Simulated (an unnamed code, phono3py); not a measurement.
# Calculated records

```cif
data_lif
_symmetry_space_group_name_H-M 'Fm-3m'
_symmetry_Int_Tables_number 225
_cell_length_a 3.9089
_cell_length_b 3.9089
_cell_length_c 3.9089
_cell_angle_alpha 90.000
_cell_angle_beta 90.000
_cell_angle_gamma 90.000
_cell_volume 59.73
loop_
_atom_site_label
_atom_site_type_symbol
_atom_site_symmetry_multiplicity
_atom_site_Wyckoff_symbol
_atom_site_fract_x
_atom_site_fract_y
_atom_site_fract_z
_atom_site_occupancy
Li1 Li 4 a 0.00000 0.00000 0.00000 1
F1 F 4 b 0.50000 0.00000 0.00000 1
_calc_subject 'Heat carried by phonons in LiF (Griceite, Fm-3m)'
_calc_method 'DFT LDA, scalar-relativistic, plane waves, PAW'
_calc_program 'unnamed code'
_calc_settings_of_one_run 'cutoff 420 eV, 8×8×8 k-mesh, fixed occupations, third order supercell 4×4×4, pair cutoff 2.914 Å, distances inside cutoff 2, atoms in the supercell 128, q-mesh of the transport sums 27×27×27, isotopes natural, dipole term asked on, 8×8×8 q-mesh'
_calc_cost '7 runs, 36 min in all on 16 threads of Arm Neoverse N1, shared host (the runs of this entry)'
_calc_notes 'The program’s warnings: rigid motions undeclared and third order batch solves more supercells. The first rung (54 atoms, cutoff 2.91 Å) gave 20.0 W/(m K) by relaxation time for 0.27 times the cost of the last; the two share the cutoff and differ in supercell or meshes, so the cutoff itself is not tested. A measured thermal conductivity near room temperature is 17.6 W/m/K (arXiv:1611.05714); the calculated 22.0 W/m/K differs by +25 %. The relaxed cell is 9 % smaller in volume than the database cell, which stiffens most phonons and usually raises κ; no run here tested that. Four-phonon, defect and boundary scattering, which are left out, would lower the calculated value; thermal expansion is left out too. The conductivities include the coherence part between close branches; the shares for grains, isotopes, branches and paths are of the relaxation-time populations alone. Cubic couplings among atoms farther apart than the pair cutoff are dropped, and neither the cutoff nor the q-mesh was shown to be converged here.'
_calc_highest_frequency '668.2 cm⁻¹'
_calc_debye_temperature_from_the_second_moment '679 K'
_calc_kappa_at_300_k_relaxation_time '20.69 W/m/K'
_calc_mean_free_path_at_half_of_kappa '13.5 nm'
_calc_share_of_kappa_above_the_three_lowest_branches '0.092'
```

[Logs are printed without paths, hosts, clocks, repeated set-up lines and the standing remarks that a program may print on its own settings, such as how far it seeks lower states.]

[Hosts, paths, dates, database ids (printed as entryN), source tags and the programs' standing remarks are cut or masked in the printed files.]

[A step with changed settings may run another functional than the one named; its input shows which.]
